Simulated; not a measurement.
**YVO4 (I4_1/amd): V_O, q = 0**

Wanted: the geometry of V_O at charge 0 in YVO4 (I4_1/amd), and the states that it brings. We take a cell of 24 host atoms with 1 O taken out.

Main program and level: unnamed code; plane-wave PAW DFT, PBEsol; relaxation and single points of a defect supercell.

## (1) The structure

The cell holds 23 atoms: 4 Y, 4 V and 15 O. Its edges and angles: a = 7.108 Å, b = 7.108 Å, c = 6.240 Å, α = 90.0°, β = 90.0°, γ = 90.0°. It derives from YVO4 (space group I4_1/amd). Nearest the centre at fractional (0.185, 0.500, 0.575): V7 at 1.71 Å, Y2 at 2.29 Å, Y3 at 2.42 Å, O15 at 2.62 Å, O20 at 2.67 Å, O22 at 2.86 Å, O16 at 2.86 Å, O10 at 3.03 Å.

Known beforehand: the electronic dielectric constant, (4.01, 4.01, 4.89), and the static one, (9.78, 9.78, 15.47), from a response run on this crystal (DFPT, PBEsol) at that run's own cell.

The cell's shortest repeat is 6.2 Å.

The run is spin-polarised, with the moment locked to 2 μB.

## (2) Relaxation, PBEsol

Each atom starts 0.05 Å or so off its site in a random direction: a symmetric start keeps its symmetry, and would miss off-centre moves and Jahn–Teller distortions. Forces are taken at one point at (¼, ¼, ¼). The moment is locked at 2 μB to get this spin state; other moments, where tried, are runs of their own.

The input, q0_M2.relax/input.yaml:

```yaml
crystal:
  lattice:
    - [7.10835793, 0.0, 0.0]
    - [0.0, 7.10835793, 0.0]
    - [0.0, 0.0, 6.23950391]
  atoms:
    - { symbol: "Y", position: [0.0, 0.0, 0.0] }
    - { symbol: "Y", position: [0.5, 0.5, 0.5] }
    - { symbol: "Y", position: [0.0, 0.5, 0.25] }
    - { symbol: "Y", position: [0.5, 0.0, 0.75] }
    - { symbol: V, position: [0.0, 0.0, 0.5] }
    - { symbol: V, position: [0.5, 0.5, 0.0] }
    - { symbol: V, position: [0.0, 0.5, 0.75] }
    - { symbol: V, position: [0.5, 0.0, 0.25] }
    - { symbol: O, position: [0.18462198, 0.5, 0.57520486] }
    - { symbol: O, position: [0.68462198, 0.0, 0.07520486] }
    - { symbol: O, position: [0.0, 0.18462198, 0.32520486] }
    - { symbol: O, position: [0.5, 0.68462198, 0.82520486] }
    - { symbol: O, position: [0.0, 0.81537802, 0.32520486] }
    - { symbol: O, position: [0.5, 0.31537802, 0.82520486] }
    - { symbol: O, position: [0.31537802, 0.0, 0.07520486] }
    - { symbol: O, position: [0.81537802, 0.5, 0.57520486] }
    - { symbol: O, position: [0.0, 0.68462198, 0.92479514] }
    - { symbol: O, position: [0.5, 0.18462198, 0.42479514] }
    - { symbol: O, position: [0.18462198, 0.0, 0.67479514] }
    - { symbol: O, position: [0.68462198, 0.5, 0.17479514] }
    - { symbol: O, position: [0.31537802, 0.5, 0.17479514] }
    - { symbol: O, position: [0.81537802, 0.0, 0.67479514] }
    - { symbol: O, position: [0.0, 0.31537802, 0.92479514] }
    - { symbol: O, position: [0.5, 0.81537802, 0.42479514] }
  supercell: [1, 1, 1]
  defects: [{ vacancy: 8 }]
basis:
  ecutwfc: 420
  xc_grid: 2
hamiltonian:
  xc: pbesol
  pseudopotentials: { kind: paw, paw: { folder: soft_1 }, xc_functional: pbe }
kpoints:
  mp_grid: { grid: [1, 1, 1], shift: [0.25, 0.25, 0.25] }
magnetization:
  spin_polarized: true
  initial_magnetization: 2
  spin_locking: { lock_magnetization: hard }
scf:
  occupations: { method: fixed }
  max_iter: 60
output:
  forces: true
  charged_corrections: { epsilon: [4.01, 4.01, 4.89], static_epsilon: [9.78, 9.78, 15.47] }
relax:
  f_tol: 0.02
  max_steps: 80
  random_displacement: { amplitude: 0.05, seed: 9418 }
checkpoint:
  write: "../q0_M2.relax.run"
  compress: false
  write_wavefunctions: true
  write_every: 100000
```

Launch:

```
$ dft run input.yaml --threads 4 --pin off --max-ram 15073MiB --backend cpu --events-out ev --progress --plain --runs-dir out
```

Numbers of over 12 decimals in the logs are rounded to 6 here.

The program printed:

```text
[... repeated set-up lines and file paths are left out, and long positions are rounded to six places ...]
Engine: dft, x86_64-unknown-linux-gnu
Pseudopotentials: kind: paw
Pseudopotential: Y, paw, valence charge 11, recommended cutoff 420 eV (normal), soft_1/Y.paw
Pseudopotential: V, paw, valence charge 13, recommended cutoff 420 eV (normal), soft_1/V.paw
Pseudopotential: O, paw, valence charge 6, recommended cutoff 420 eV (normal), soft_1/O.paw
Functional definition: PBEsol
  exchange = pbesol_x
  correlation = pbesol_c
Crystal: 23 atoms, lattice volume = 315.274 Å³
Basis set: ecut = 420 eV, 6121 PW (Γ), exchange–correlation on 96×96×90 points (8 copies of the dense FFT grid, shifted against one another)
Bands: 117, of which v1, the nominal top of the filled ones, is band 93 counted from 1 (92 counted from 0)
Symmetry: 1 space group operations
k-points: 1
Non-local potential: Y, projectors of the file, l = 0: 3, l = 1: 2, l = 2: 2, l = 3: 1
Non-local potential: V, projectors of the file, l = 0: 3, l = 1: 2, l = 2: 3, l = 3: 1
Non-local potential: O, projectors of the file, l = 0: 2, l = 1: 2, l = 2: 1
PAW form: soft (Blöchl's): semilocal exchange-correlation on the pseudo side does not see the compensation charge
PAW frozen core: Y, regenerated for the run's functional, and the local potential with it (the file was generated under x = pbe(κ = 0.804, μ = 0.219515), c = pbe(β = 0.066725))
PAW frozen core: V, regenerated for the run's functional, and the local potential with it (the file was generated under x = pbe(κ = 0.804, μ = 0.219515), c = pbe(β = 0.066725))
PAW frozen core: O, regenerated for the run's functional, and the local potential with it (the file was generated under x = pbe(κ = 0.804, μ = 0.219515), c = pbe(β = 0.066725))
PAW one-centre angular grid: Y, 590 points (default); XC on 64 Gauss nodes
PAW one-centre angular grid: V, 590 points (default); XC on 64 Gauss nodes
PAW one-centre angular grid: O, 110 points (default); XC on 64 Gauss nodes
Initial density: superposition of atomic densities (chi_scale 0.1, normalization cell, long waves kept (reshape's long-wave potential 0.13 eV rms))
Starting moments: Σ|m| = 2 μB on 23 of 23 sites
Initial wavefunctions: pseudopotential atomic-orbital guess
Functional: x = pbesol(κ = 0.804, μ = 0.123457), c = pbesol(β = 0.046)
SCF iter   1: F=—  HF=-35166.220395 eV  |F-HF|=—  |Δ(HF+E_count)|=         —  Δρ=5.23e-2 (↑5.23e-2 ↓2.96e-2)  dr2=2.21e1  dr2_m=1.34e0  M=2.000 μB ∫|m|=2.100 μB  β_m=0.30  ethr=3.10e-3  ⟨swp⟩=4.0  Hψ=638  notcnv=0  defer=36
preconditioner: auto → Resta (q_TF=auto, 2.499 Å⁻¹)  ε∞=5.0  [insulator: Δε(μ)=0.051 eV  Ē_g=12.609 eV  n_scr=80 (ndim 8)  ℏωp=25.3 eV  f_vac=0.000  ε∞_Penn≈5.0]
spin=Collinear: Resta preconditioning applied to the charge; magnetization (m = ρ↑ − ρ↓) channel mixes plain (no charge-response kernel on spin).
SCF iter   2: F=—  HF=-35164.903772 eV  |F-HF|=—  |Δ(HF+E_count)|=    1.32e0  Δρ=3.51e-2 (↑3.51e-2 ↓2.77e-2)  dr2=1.49e1  dr2_m=4.31e-1  M=2.000 μB ∫|m|=2.040 μB  β_m=0.28  ethr=3.10e-3  ⟨swp⟩=2.5  Hψ=448  notcnv=0  defer=36
SCF iter   3: F=—  HF=-35164.112767 eV  |F-HF|=—  |Δ(HF+E_count)|=   7.91e-1  Δρ=3.19e-2 (↑3.19e-2 ↓1.81e-2)  dr2=6.95e0  dr2_m=7.39e-1  M=2.000 μB ∫|m|=2.053 μB  β_m=0.33  ethr=3.10e-3  ⟨swp⟩=3.0  Hψ=542  notcnv=0  defer=34
SCF iter   4: F=—  HF=-35163.706384 eV  |F-HF|=—  |Δ(HF+E_count)|=   4.06e-1  Δρ=2.29e-2 (↑2.29e-2 ↓1.37e-2)  dr2=4.21e0  dr2_m=2.65e-1  M=2.000 μB ∫|m|=2.066 μB  β_m=0.29  ethr=3.10e-3  ⟨swp⟩=2.5  Hψ=423  notcnv=0  defer=32
SCF iter   5: F=—  HF=-35163.234678 eV  |F-HF|=—  |Δ(HF+E_count)|=   4.72e-1  Δρ=9.36e-3 (↑9.36e-3 ↓4.10e-3)  dr2=6.14e-1  dr2_m=5.54e-2  M=2.000 μB ∫|m|=2.132 μB  β_m=0.35  ethr=2.26e-3  ⟨swp⟩=2.5  Hψ=306  notcnv=0  defer=36
SCF iter   6: F=—  HF=-35163.208300 eV  |F-HF|=—  |Δ(HF+E_count)|=   2.64e-2  Δρ=6.34e-3 (↑6.34e-3 ↓2.63e-3)  dr2=1.96e-1  dr2_m=2.51e-2  M=2.000 μB ∫|m|=2.171 μB  β_m=0.57  ethr=3.30e-4  ⟨swp⟩=2.5  Hψ=271  notcnv=0  defer=44
SCF iter   7: F=—  HF=-35163.234607 eV  |F-HF|=—  |Δ(HF+E_count)|=   2.63e-2  Δρ=6.19e-3 (↑6.19e-3 ↓2.35e-3)  dr2=2.16e-1  dr2_m=2.72e-2  M=2.000 μB ∫|m|=2.198 μB  β_m=0.49  ethr=1.05e-4  ⟨swp⟩=2.0  Hψ=354  notcnv=0  defer=44
SCF iter   8: F=—  HF=-35163.232232 eV  |F-HF|=—  |Δ(HF+E_count)|=   2.38e-3  Δρ=4.90e-3 (↑4.90e-3 ↓1.02e-3)  dr2=1.22e-1  dr2_m=1.65e-2  M=2.000 μB ∫|m|=2.211 μB  β_m=0.45  ethr=1.05e-4  ⟨swp⟩=2.0  Hψ=212  notcnv=0  defer=44
SCF iter   9: F=—  HF=-35163.232738 eV  |F-HF|=—  |Δ(HF+E_count)|=   5.06e-4  Δρ=3.26e-3 (↑3.26e-3 ↓6.82e-4)  dr2=5.32e-2  dr2_m=7.26e-3  M=2.000 μB ∫|m|=2.221 μB  β_m=0.55  ethr=6.57e-5  ⟨swp⟩=2.0  Hψ=203  notcnv=0  defer=42
SCF iter  10: F=—  HF=-35163.232543 eV  |F-HF|=—  |Δ(HF+E_count)|=   1.95e-4  Δρ=1.38e-3 (↑1.38e-3 ↓4.07e-4)  dr2=8.68e-3  dr2_m=1.27e-3  M=2.000 μB ∫|m|=2.226 μB  β_m=0.49  ethr=2.86e-5  ⟨swp⟩=2.0  Hψ=205  notcnv=0  defer=43
SCF iter  11: F=—  HF=-35163.233008 eV  |F-HF|=—  |Δ(HF+E_count)|=   4.65e-4  Δρ=8.52e-4 (↑8.52e-4 ↓1.53e-4)  dr2=3.72e-3  dr2_m=5.28e-4  M=2.000 μB ∫|m|=2.229 μB  β_m=0.61  ethr=4.67e-6  ⟨swp⟩=2.0  Hψ=238  notcnv=0  defer=44
SCF iter  12: F=—  HF=-35163.233125 eV  |F-HF|=—  |Δ(HF+E_count)|=   1.17e-4  Δρ=7.17e-4 (↑7.17e-4 ↓1.33e-4)  dr2=2.93e-3  dr2_m=3.32e-4  M=2.000 μB ∫|m|=2.228 μB  β_m=0.55  ethr=2.00e-6  ⟨swp⟩=2.0  Hψ=204  notcnv=0  defer=44
SCF iter  13: F=—  HF=-35163.233188 eV  |F-HF|=—  |Δ(HF+E_count)|=   6.26e-5  Δρ=4.17e-4 (↑4.17e-4 ↓2.00e-4)  dr2=1.46e-3  dr2_m=5.96e-5  M=2.000 μB ∫|m|=2.228 μB  β_m=0.39  ethr=1.58e-6  ⟨swp⟩=2.0  Hψ=295  notcnv=0  defer=44
SCF iter  14: F=—  HF=-35163.233109 eV  |F-HF|=—  |Δ(HF+E_count)|=   7.87e-5  Δρ=2.47e-4 (↑2.47e-4 ↓1.07e-4)  dr2=4.57e-4  dr2_m=2.67e-5  M=2.000 μB ∫|m|=2.228 μB  β_m=0.59  ethr=7.85e-7  ⟨swp⟩=1.0  Hψ=201  notcnv=0  defer=44
SCF iter  15: F=—  HF=-35163.233090 eV  |F-HF|=—  |Δ(HF+E_count)|=   1.86e-5  Δρ=1.04e-4 (↑1.04e-4 ↓5.67e-5)  dr2=8.32e-5  dr2_m=4.39e-6  M=2.000 μB ∫|m|=2.228 μB  β_m=0.54  ethr=2.46e-7  ⟨swp⟩=1.5  Hψ=203  notcnv=0  defer=44
SCF iter  16: F=—  HF=-35163.233085 eV  |F-HF|=—  |Δ(HF+E_count)|=   5.82e-6  Δρ=6.99e-5 (↑6.99e-5 ↓2.00e-5)  dr2=2.63e-5  dr2_m=3.12e-6  M=2.000 μB ∫|m|=2.228 μB  β_m=0.56  ethr=4.48e-8  ⟨swp⟩=2.0  Hψ=274  notcnv=0  defer=44
SCF iter  17: F=—  HF=-35163.233085 eV  |F-HF|=—  |Δ(HF+E_count)|=   3.72e-7  Δρ=4.82e-5 (↑4.82e-5 ↓1.94e-5)  dr2=1.79e-5  dr2_m=1.07e-6  M=2.000 μB ∫|m|=2.228 μB  β_m=0.44  ethr=1.42e-8  ⟨swp⟩=2.0  Hψ=319  notcnv=0  defer=44
[...]
relax step  14: F+E_penalty+E_count = -35164.25962618 eV  Δ(F+E_penalty+E_count) = +2.927e-5 eV  max|allowed force component| = 1.383e-1 eV/Å  Δτ_max = 0.0137 Å  (8 SCF iters, dr2 threshold 4.70e-6 eV, rejected (line search))
SCF iter   1: F=—  HF=-35164.259803 eV  |F-HF|=—  |Δ(HF+E_count)|=         —  Δρ=8.69e-4 (↑8.69e-4 ↓4.44e-4)  dr2=1.81e-3  dr2_m=7.68e-4  M=2.000 μB ∫|m|=2.216 μB  β_m=0.30  ethr=7.50e-6  ⟨swp⟩=4.5  Hψ=465  notcnv=0  defer=44
SCF iter   2: F=—  HF=-35164.259877 eV  |F-HF|=—  |Δ(HF+E_count)|=   7.42e-5  Δρ=5.89e-4 (↑5.89e-4 ↓3.15e-4)  dr2=7.27e-4  dr2_m=3.75e-4  M=2.000 μB ∫|m|=2.215 μB  β_m=0.43  ethr=9.75e-7  ⟨swp⟩=1.5  Hψ=253  notcnv=0  defer=40
SCF iter   3: F=—  HF=-35164.260023 eV  |F-HF|=—  |Δ(HF+E_count)|=   1.46e-4  Δρ=4.51e-4 (↑4.51e-4 ↓1.98e-4)  dr2=8.29e-4  dr2_m=1.82e-4  M=2.000 μB ∫|m|=2.214 μB  β_m=0.51  ethr=3.91e-7  ⟨swp⟩=2.0  Hψ=370  notcnv=0  defer=38
SCF iter   4: F=—  HF=-35164.260053 eV  |F-HF|=—  |Δ(HF+E_count)|=   3.04e-5  Δρ=1.25e-4 (↑1.25e-4 ↓8.70e-5)  dr2=1.32e-4  dr2_m=6.33e-6  M=2.000 μB ∫|m|=2.214 μB  β_m=0.45  ethr=3.91e-7  ⟨swp⟩=2.0  Hψ=334  notcnv=0  defer=36
SCF iter   5: F=—  HF=-35164.260068 eV  |F-HF|=—  |Δ(HF+E_count)|=   1.47e-5  Δρ=5.03e-5 (↑5.03e-5 ↓3.91e-5)  dr2=2.38e-5  dr2_m=9.14e-7  M=2.000 μB ∫|m|=2.213 μB  β_m=0.45  ethr=7.09e-8  ⟨swp⟩=2.0  Hψ=291  notcnv=0  defer=34
SCF iter   6: F=—  HF=-35164.260350 eV  |F-HF|=—  |Δ(HF+E_count)|=   2.82e-4  Δρ=3.50e-5 (↑3.50e-5 ↓1.80e-5)  dr2=6.28e-6  dr2_m=7.95e-7  M=2.000 μB ∫|m|=2.213 μB  β_m=0.58  ethr=1.28e-8  ⟨swp⟩=2.0  Hψ=274  notcnv=0  defer=34
SCF iter   7: F=—  HF=-35164.260351 eV  |F-HF|=—  |Δ(HF+E_count)|=   8.12e-7  Δρ=1.47e-5 (↑1.47e-5 ↓8.30e-6)  dr2=8.96e-7  dr2_m=1.76e-7  M=2.000 μB ∫|m|=2.213 μB  β_m=0.68  ethr=3.38e-9  ⟨swp⟩=2.0  Hψ=365  notcnv=0  defer=34
SCF iter   8: F=—  HF=-35164.260352 eV  |F-HF|=—  |Δ(HF+E_count)|=   5.00e-7  Δρ=1.03e-5 (↑1.03e-5 ↓9.40e-6)  dr2=1.34e-6  dr2_m=1.92e-8  M=2.000 μB ∫|m|=2.213 μB  β_m=0.54  ethr=4.82e-10  ⟨swp⟩=2.0  Hψ=384  notcnv=0  defer=34
iter 9 did not close the SCF: its close was put off for a magnetic moment that had not settled (scf_convergence_deferred on its scf_iter line)
SCF iter   9: F=-35164.260352 eV  HF=-35164.260352 eV  |F-HF|=1.62e-8  |Δ(HF+E_count)|=   1.44e-7  Δρ=3.25e-6 (↑3.25e-6 ↓2.09e-6)  dr2=7.38e-8  dr2_m=4.76e-9  M=2.000 μB ∫|m|=2.213 μB  β_m=0.57  ethr=5.38e-11  ⟨swp⟩=2.0  Hψ=789  notcnv=0
SCF iter  10: F=-35164.260352 eV  HF=-35164.260352 eV  |F-HF|=1.12e-8  |Δ(HF+E_count)|=   1.66e-8  Δρ=1.75e-6 (↑1.75e-6 ↓1.42e-6)  dr2=2.91e-8  dr2_m=1.09e-9  M=2.000 μB ∫|m|=2.213 μB  ethr=3.97e-11  ⟨swp⟩=1.5  Hψ=611  notcnv=0
SCF 15 converged in 10 iterations: F = -35164.260352 eV  dr2 = 2.91e-8
relax step  15: F+E_penalty+E_count = -35164.26035164 eV  Δ(F+E_penalty+E_count) = -6.962e-4 eV  max|allowed force component| = 1.711e-2 eV/Å  Δτ_max = 0.0067 Å  (10 SCF iters, accepted)
NSCF: frozen V_eff on 1 k-points
the band table was solved once a step of the walk had ended and its energy, with any forces and stress, was formed, with the checks that follow a solve (1120 applications of the Hamiltonian). They found nothing against the state; [...]
SCF converged after 10 iterations
Stability checked in part: among states of this total moment the steps that led to this state did not find it unstable. No probe was made; neither looks for a lower state of another moment (fixed_total_moment; see scf.lower_state_search)
Magnetization: 2.0000 μB (94.0000 up, 92.0000 down)
Absolute magnetization: 2.2176 μB (∫|ρ↑−ρ↓|, with the PAW one-centre terms)
Spin contamination: 0.0135 ħ² per cell (⟨S²⟩ above its minimum at these occupations)
Per-site moments (μB) at R_I (Å): [(0.00527318, 0.927294), (0.0089008, 0.892535), (0.024995, 0.922275), [... 20 left out ...]
Free energy (F): -35164.260352 eV
Harris-Foulkes:  -35164.260352 eV  (|F-HF|=1.12e-8)
Internal energy: -35164.260352 eV  (E = F + TS)
E sigma→0 (E₀):  -35164.260352 eV
Fermi energy:    9.272330 (↑ 9.272330, ↓ 5.977231) eV
--- Per-component energies (eV) ---
  E_band       = -1700.335153
  E_kinetic    = 4963.965902
  E_local      = -14766.224565  (includes V_loc(G=0)·N_el)
  E_nonlocal   = 1222.120198
  E_hartree    = 5641.869361
  E_xc         = -2227.712662
  E_vxc        = -2762.080667  (∫ρ·V_xc dr)
  E_paw        = -17796.760639  (= ΣΔE_a)
  E_vpaw       = -1641.869522  (= ΣTr[D̂ρ^β])
  E_aug_tail   = 0.016431  (compensation charges beyond the density's cutoff)
  E_ewald      = -12203.257506
  E_core_change = 1.723129  (= ΣΔE_core)
  E_smearing   = -0.000000  (= −TS)
  E_closure    = -0.000000  (closes the sum)
  Σ components = -35164.260352   (vs F -35164.260352, Δ=0.00e0)
--- Forces (eV/Å), atoms counted from 1 ---
  atom   1  Y      0.00393436     0.00788096    -0.00804881
  atom   2  Y      0.00644731    -0.00110297    -0.00912628
  atom   3  Y     -0.00672938    -0.00450030    -0.01040382
  atom   4  Y     -0.00436324     0.00101824    -0.00678762
  atom   5  V      0.01010602     0.00628641     0.01711340
  atom   6  V      0.00500257    -0.00808584     0.00897515
  atom   7  V     -0.00630091    -0.00550044     0.00770044
  atom   8  V     -0.00303510     0.00132627     0.00690162
  atom   9  O      0.00054385    -0.00140210    -0.00656579
  atom  10  O      0.00218106    -0.00251551    -0.00154657
  atom  11  O     -0.00054513     0.00233085    -0.00240624
  atom  12  O     -0.00409101     0.00461128     0.00519504
  atom  13  O     -0.00067294     0.00036428    -0.00284244
  atom  14  O      0.00520134     0.00009925     0.00587698
  atom  15  O     -0.00151327    -0.00292778     0.00440959
  atom  16  O      0.00933194    -0.01295141    -0.00589084
  atom  17  O      0.00141165     0.00319914    -0.00005897
  atom  18  O     -0.00558053     0.00373635    -0.00784613
  atom  19  O     -0.00337957     0.01095395    -0.00026790
  atom  20  O      0.00007706     0.00121905     0.00753491
  atom  21  O     -0.00236357    -0.00364412    -0.00247803
  atom  22  O     -0.00668665     0.00170957    -0.00293801
  atom  23  O      0.00096964    -0.00205340     0.00352342
  max |Σ_I F_I| component: 5.45e-5 eV/Å
--- Band table (eV) ---
  k-point 0 ↑: bands = ["-57.2911", "-57.1392", "-57.0321", "-56.4141", [... 109 left out ...] "13.0739", "13.1891", "13.2830", "13.3910"]
  k-point 0 ↓: bands = ["-57.2307", "-57.1067", "-56.9807", "-55.1529", [... 109 left out ...] "13.1634", "13.3123", "13.3687", "13.4614"]
--- Relaxed structure (15 steps of the walk, 12 accepted, 0 SCFs on fresh bases) ---
  F+E_penalty+E_count = -35164.26035164 eV   max|allowed force component| = 1.711e-2 eV/Å
  atoms:
    - { symbol: Y, position: [0.004375, 0.000292, 0.002002] }
    - { symbol: Y, position: [0.523074, 0.501025, 0.499669] }
    - { symbol: Y, position: [-0.012550, 0.503328, 0.234912] }
    - { symbol: Y, position: [0.502618, 0.000633, 0.751974] }
    - { symbol: V, position: [0.004185, 0.002435, 0.501758] }
    - { symbol: V, position: [0.477678, 0.500632, 0.001307] }
    - { symbol: V, position: [-0.004589, 0.500510, 0.754912] }
    - { symbol: V, position: [0.504242, 0.001419, 0.252127] }
    - { symbol: O, position: [0.688259, 0.002107, 0.076504] }
    - { symbol: O, position: [0.006872, 0.189497, 0.329843] }
    - { symbol: O, position: [0.480978, 0.683827, 0.823172] }
    - { symbol: O, position: [0.009786, 0.816191, 0.327728] }
    - { symbol: O, position: [0.480825, 0.318585, 0.821455] }
    - { symbol: O, position: [0.320216, 0.001215, 0.077083] }
    - { symbol: O, position: [0.825167, 0.505765, 0.541855] }
    - { symbol: O, position: [0.002013, 0.691808, 0.922715] }
    - { symbol: O, position: [0.504095, 0.186476, 0.427961] }
    - { symbol: O, position: [0.188248, 0.001144, 0.677783] }
    - { symbol: O, position: [0.674605, 0.501235, 0.155408] }
    - { symbol: O, position: [0.308521, 0.501074, 0.201962] }
    - { symbol: O, position: [0.817012, 0.000801, 0.673870] }
    - { symbol: O, position: [0.005322, 0.310895, 0.921310] }
    - { symbol: O, position: [0.504866, 0.815405, 0.425597] }
```

It took 33 s on 4 threads of Intel Xeon Platinum 8488C (Sapphire Rapids), shared host; peak memory 0.79 GiB; 2 min of CPU time.

Step by step:

```tsv
step	energy less that of the first step (eV)	largest force component (eV/Å)
1	0.0000	3.0451
2	-0.7272	1.4895
3	-0.9155	0.5572
4	-0.8849	0.6437
5	-1.0107	0.1987
6	-1.0162	0.1167
7	-1.0186	0.0838
8	-1.0200	0.0593
9	-1.0211	0.0686
10	-1.0225	0.0596
11	-1.0235	0.0798
12	-1.0026	0.5456
13	-1.0266	0.0740
14	-1.0265	0.1383
15	-1.0273	0.0171
```

Relaxation steps 4, 12, 14 were tried and not accepted.

The atoms that moved most (Å, from the sites as typed, ahead of the random displacement, the mean shift of all atoms taken out):

```tsv
atom	dx	dy	dz	length
O15	0.069	0.030	-0.202	0.216
O20	-0.049	-0.004	0.175	0.182
Y2	0.164	-0.004	0.004	0.164
V6	-0.159	-0.007	0.014	0.160
O13	-0.136	0.012	-0.017	0.138
O11	-0.135	-0.017	-0.007	0.137
O19	-0.071	-0.002	-0.115	0.135
Y3	-0.089	0.012	-0.088	0.126
```

Final coordinates:

```xyz
23
Lattice="7.1084 0.0000 0.0000 0.0000 7.1084 0.0000 0.0000 0.0000 6.2395" Properties=species:S:1:pos:R:3 pbc="T T T"
Y     0.0311    0.0021    0.0125
Y     3.7182    3.5615    3.1177
Y    -0.0892    3.5778    1.4657
Y     3.5728    0.0045    4.6919
V     0.0297    0.0173    3.1307
V     3.3955    3.5587    0.0082
V    -0.0326    3.5578    4.7103
V     3.5843    0.0101    1.5731
O     4.8924    0.0150    0.4773
O     0.0488    1.3470    2.0581
O     3.4190    4.8609    5.1362
O     0.0696    5.8018    2.0449
O     3.4179    2.2646    5.1255
O     2.2762    0.0086    0.4810
O     5.8656    3.5952    3.3809
O     0.0143    4.9176    5.7573
O     3.5833    1.3255    2.6703
O     1.3381    0.0081    4.2290
O     4.7953    3.5630    0.9697
O     2.1931    3.5618    1.2601
O     5.8076    0.0057    4.2046
O     0.0378    2.2100    5.7485
O     3.5888    5.7962    2.6555
```

The largest force component ends at 0.0171 eV/Å, within the tolerance of 0.02 eV/Å. The energy fell by 1.03 eV, counted from the randomly displaced start.

Neighbours of the ideal centre at the end:

```tsv
atom	distance (Å)
V7	1.751
Y2	2.452
O20	2.490
Y3	2.544
O15	2.564
O22	2.845
O16	2.871
O13	2.908
O11	2.922
```

(Part 1 of 2 ends here.)

[Logs are printed without paths, hosts, clocks, repeated set-up lines and the standing remarks that a program may print on its own settings, such as how far it seeks lower states.]

[Hosts, paths, dates, database ids (printed as entryN), source tags and the programs' standing remarks are cut or masked in the printed files.]

[A defect's name tells the site on which it was built; relaxed atoms can leave that site.]

[For some hosts the program warned that the k-mesh of the response run may be too coarse for force constants and the static dielectric constant; such warnings are not shown here.]
